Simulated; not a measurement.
# Dielectric response of GaP (110) films, part 7 of 7

How well do thin zincblende GaP (110) films screen a perpendicular field?

Plane-wave DFT, PBE, built-in PAW (the session's first sound run).

So far. Step 45 (Band edges against the vacuum, levels PBE): The program warns that the averaged potential varies by 0.11 eV in the slab's middle, which these edges carry as an error. Step 46 (The bulk with HSE06, k-mesh 6×6×6): The gap is 2.29 eV.

### 47. Band edges against the vacuum, levels HSE06

This step: plane-wave DFT, PBE, built-in PAW; band edges against the vacuum, bulk levels by HSE06.

System of this step: GaP (110), 16 units. The cell holds 32 atoms: 16 Ga and 16 P. Cell: a = 3.854 Å, b = 5.450 Å, c = 46.903 Å, α = 90.0°, β = 90.0°, γ = 90.0°. It derives from GaP (zincblende GaP). Vacuum lies along c.

The same line-up with the hybrid's levels.

The input, align.yaml:

```yaml
surface:
  bulk: { run: bulk.run, levels_from: { run: bulk-hse.run } }
  slab: { run: end16.run, axis: 3 }
  face: plus
  period: 1.92687
```

Run with:

```
$ dft align-bands align.yaml -- --threads 16 --pin off
```

Numbers of over 12 decimals in the logs are rounded to 6 here.

Output:

```text
plus face
ionisation energy 5.544 eV
electron affinity 3.255 eV
  bulk: levels by hse06 on the potential of pbe; from 22.49 to 24.41 Å its average varies by 0.1076 eV and climbs by -0.0000; the bulk's density to 1.55 % (its layers are strained against the bulk's: take a thicker slab or side, or run the bulk at their strain)
  vacuum: slopes by 0.0000 eV/Å; line-up 8.7507 eV
  of the bulk's run: of the levels' run: its band edges are its mesh's, and a band can turn off it. A run with kpoints.band_path: { path: [VBM, CBM], npoints: 1 } finds the zone's; its band edges are of a coarser mesh than the slab's or the interface's, whose density can shift them: a run under levels_from is taken as it is
[...]
```

Wall time 0.07 s (16 threads of Arm Neoverse V2, shared host).

This step gave:

```yaml
ionisation_energy: 5.544 eV
electron_affinity: 3.255 eV
```

Check by hand: ionisation energy less affinity, 5.54 − (3.26) = 2.29 eV, is the bulk gap at this level.

The program warns that the averaged potential varies by 0.11 eV in the slab's middle, which these edges carry as an error.

### 48. Varying the input

This step: plane-wave DFT, PBE, built-in PAW.

System of this step: GaP (110), 5 units. The cell holds 10 atoms: 5 Ga and 5 P. Its edges and angles: a = 3.854 Å, b = 5.450 Å, c = 25.707 Å, α = 90.0°, β = 90.0°, γ = 90.0°. It derives from GaP (zincblende GaP). Vacuum lies along c.

A run with a changed input: it repeats the earlier run at 0.05 V/Å, 5 units with kpoints.mp_grid.grid from [8, 6, 1] to [5, 4, 1], basis.ecutwfc to 29.4 Ry, scf.mixing.algorithm to msr1, scf.mixing.beta to 0.5 and scf.mixing.ndim to 2.

The input, input.yaml:

```yaml
crystal:
  lattice:
    - [3.85373196, 0.0, 0.0]
    - [0.0, 5.45, 0.0]
    - [0.0, 0.0, 25.7074639149]
  atoms:
    - { symbol: Ga, position: [0.5, 0.5501887051, 0.3635895299] }
    - { symbol: P, position: [0.0, 0.7619574065, 0.3393379474] }
    - { symbol: Ga, position: [0.0, -0.0247747361, 0.4210707272] }
    - { symbol: P, position: [0.5, 0.2289459059, 0.4240515642] }
    - { symbol: Ga, position: [0.5, 0.4808343769, 0.4999999997] }
    - { symbol: P, position: [0.0, 0.7365311026, 0.5000000011] }
    - { symbol: Ga, position: [0.0, -0.0247747413, 0.5789292721] }
    - { symbol: P, position: [0.5, 0.228945899, 0.5759484376] }
    - { symbol: Ga, position: [0.5, 0.5501886901, 0.6364104689] }
    - { symbol: P, position: [0.0, 0.7619573912, 0.6606620519] }
kpoints:
  mp_grid: { grid: [5, 4, 1] }
hamiltonian:
  xc: pbe
scf:
  occupations: { method: fixed }
  convergence: { dr2_threshold: 1.0e-10 }
  mixing: { algorithm: msr1, beta: 0.5, ndim: 2 }
efield:
  axis: 3
  dipole_correction: true
  ramp_position: 0.97
  ramp_width: 0.06
  amplitude: 0.05
output:
  write_potential: true
  write_density: true
  volumetric_format: npy
basis:
  ecutwfc: "29.4 Ry"
```

Run with:

```
$ dft run input.yaml --threads 16 --pin off --max-ram 32768MiB --backend cpu --events-out ev --progress --plain --runs-dir out
```

Output:

```text
Warning: basis.ecutwfc = 400.007378 eV is below the records' recommended 420 eV, and the density's cutoff is lower with it unless basis.ecutrho_ratio is high enough to keep the records' density cutoff: compare with a run at a higher cutoff
[...]
Crystal: 10 atoms, lattice volume = 539.930 Å³
Basis set: ecut = 400.007378 eV, 9803 PW (Γ)
Bands: 55, of which v1, the nominal top of the filled ones, is band 45 counted from 1 (44 counted from 0)
Symmetry: 2 space group operations
k-points: 9 of 20 (time reversal used)
[...]
SCF iter   1: F=—  HF=-22697.519266 eV  |F-HF|=—  |Δ(HF+E_count)|=         —  Δρ=2.82e-2  dr2=6.20e0  ethr=3.10e-3  p=0.059 e·Å  D=1.98e-2 V/Å  ΔV_dip=-0.51 eV  dr2_dipole=2.30e-4  V_vac-E_F(+/−)=7.26/6.60 eV  ⟨swp⟩=5.7  Hψ=1860  notcnv=0  defer=62
[...]
SCF iter  26: F=-22695.737991 eV  HF=-22695.737991 eV  |F-HF|=5.09e-11  |Δ(HF+E_count)|=  1.09e-11  Δρ=5.52e-8  dr2=4.93e-11  ethr=1.00e-12  p=0.056 e·Å  D=1.87e-2 V/Å  ΔV_dip=-0.48 eV  dr2_dipole=5.76e-12  V_vac-E_F(+/−)=5.58/4.88 eV  ⟨swp⟩=14.0  Hψ=2210  notcnv=0
SCF 1 converged in 26 iterations: F = -22695.737991 eV  dr2 = 4.93e-11
[...]
SCF converged after 26 iterations
Free energy (F): -22695.737991 eV
[...]
Internal energy: -22695.737991 eV  (E = F + TS)
E sigma→0 (E₀):  -22695.737991 eV
Fermi energy:    -0.627908 eV
Dipole field:    D = 0.018658 V/Å  (p = 0.055673 e·Å, saw-weighted, corrected)
Work function:   not extracted (applied field tilts the vacuum); planar V_es + V_field profile in the machine report
[...]
--- Band table (eV; the first three rows and the last of 9) ---
  k-point 0: bands = [... 41 lower, -1.2120, -1.0912, -0.9739, -0.6279, 1.0583, 1.2074, 1.6075, 1.7648, ... 6 higher]
  k-point 1: bands = [... 41 lower, -1.4180, -1.2168, -1.1362, -1.0414, 1.0275, 1.5589, 1.7013, 1.7198, ... 6 higher]
  k-point 2: bands = [... 41 lower, -1.7017, -1.5539, -1.4525, -1.4152, 1.0339, 1.1998, 1.3982, 1.9853, ... 6 higher]
  k-point 8: bands = [... 41 lower, -1.9769, -1.9157, -1.5766, -1.3111, 0.8777, 1.7370, 1.8800, 2.7717, ... 6 higher]
```

It took 4.2 s on 16 threads; peak memory 1.3 GiB; 61 s of CPU time.

| quantity | this run | earlier run | difference |
| --- | --- | --- | --- |
| dipole along the normal (e·Å) | 0.05567 | 0.05564 | 3.0e-5 |
| gap on the k-mesh (eV) | 1.234 | 0.9715 | 0.26 |

What moves beyond 0.01 in its unit (for the dipole 0.5 % and 5e-5 e·Å): gap on the k-mesh (+0.262 eV).

The change shows in the results, which are not taken further.

### 49. Varying the input

Another changed input: it repeats the earlier run at 0.05 V/Å, 5 units with total_charge to 1.

input.yaml, as its differences from that of step 48:

```diff
@@ -17,3 +17,3 @@
 kpoints:
-  mp_grid: { grid: [5, 4, 1] }
+  mp_grid: { grid: [8, 6, 1] }
 hamiltonian:
@@ -23,3 +23,2 @@
   convergence: { dr2_threshold: 1.0e-10 }
-  mixing: { algorithm: msr1, beta: 0.5, ndim: 2 }
 efield:
@@ -34,3 +33,2 @@
   volumetric_format: npy
-basis:
-  ecutwfc: "29.4 Ry"
+total_charge: 1
```

Output:

```text
Error: efield: with total_charge ≠ 0 without external_charges — the saw-weighted dipole of a charged cell depends on the ramp position (the isolated-slab reference a dipole correction restores does not exist for a charged slab), so the field energy is ill-defined under the jellium convention; neutralise the cell or drop the efield: block, which crystal.periodic lets a charged slab do
```

Elapsed: 0.02 s, on 16 threads; peak memory 0.031 GiB.

The input was rejected at the start.

The program's message: “Error: efield: with total_charge ≠ 0 without external_charges — the saw-weighted dipole of a charged cell depends on the ramp position (the isolated-slab reference a dipole correction restores does no …”

### 50. Results

| Quantity | Value |
| --- | --- |
| electronic ε from the thickness series | 10.7 |
| static ε from the thickness series | 12.9 |
| local electronic ε, middle of 16 units | 10.7 |
| ionisation energy, levels by PBE | 5.11 eV |
| electron affinity, levels by PBE | 3.52 eV |
| ionisation energy, levels by HSE06 | 5.54 eV |
| electron affinity, levels by HSE06 | 3.26 eV |

What this shows: The films give an electronic ε of 10.7 and a static ε of 12.9. The slope of the series and the field inside the thickest film give 10.7 and 10.7, in agreement. Ions raise ε from 10.7 to 12.9. HSE06 levels deepen the valence edge by 0.43 eV on the same PBE surface dipole. The alignment warns that the averaged potential still varies by 0.11 eV in the slab's middle, which the band edges carry as an error. The in-plane lattice constants are held at typed bulk values. Semilocal functionals tend to overestimate the electronic ε a little.

Calculation against experiment:

```
                                                                                                                   quantity  measured  PBE, slope of the films
static dielectric constant (static dielectric constant (paper prints symbol eps_inf but compares it with its static value))    11.147          12.89 (+15.6 %)
```

Measured values from arxiv:2105.06662 (2021).

Verdict: The static dielectric constant is off by +15.6 %: fair agreement. The grades are ours: good and fair within 10 and 25 % for the static dielectric constant. For static dielectric constant the calculation has a static lattice, without zero-point motion or thermal motion.

[Logs are printed without paths, hosts, clocks, repeated set-up lines and the standing remarks that a program may print on its own settings, such as how far it seeks lower states.]

[Hosts, paths, dates, database ids (printed as entryN), source tags and the programs' standing remarks are cut or masked in the printed files.]

[Maps of the electrostatic potential energy from the program leave out the sawtooth potential of an applied field or a dipole correction, so their vacuum need not be flat; planar profiles and work functions include it.]
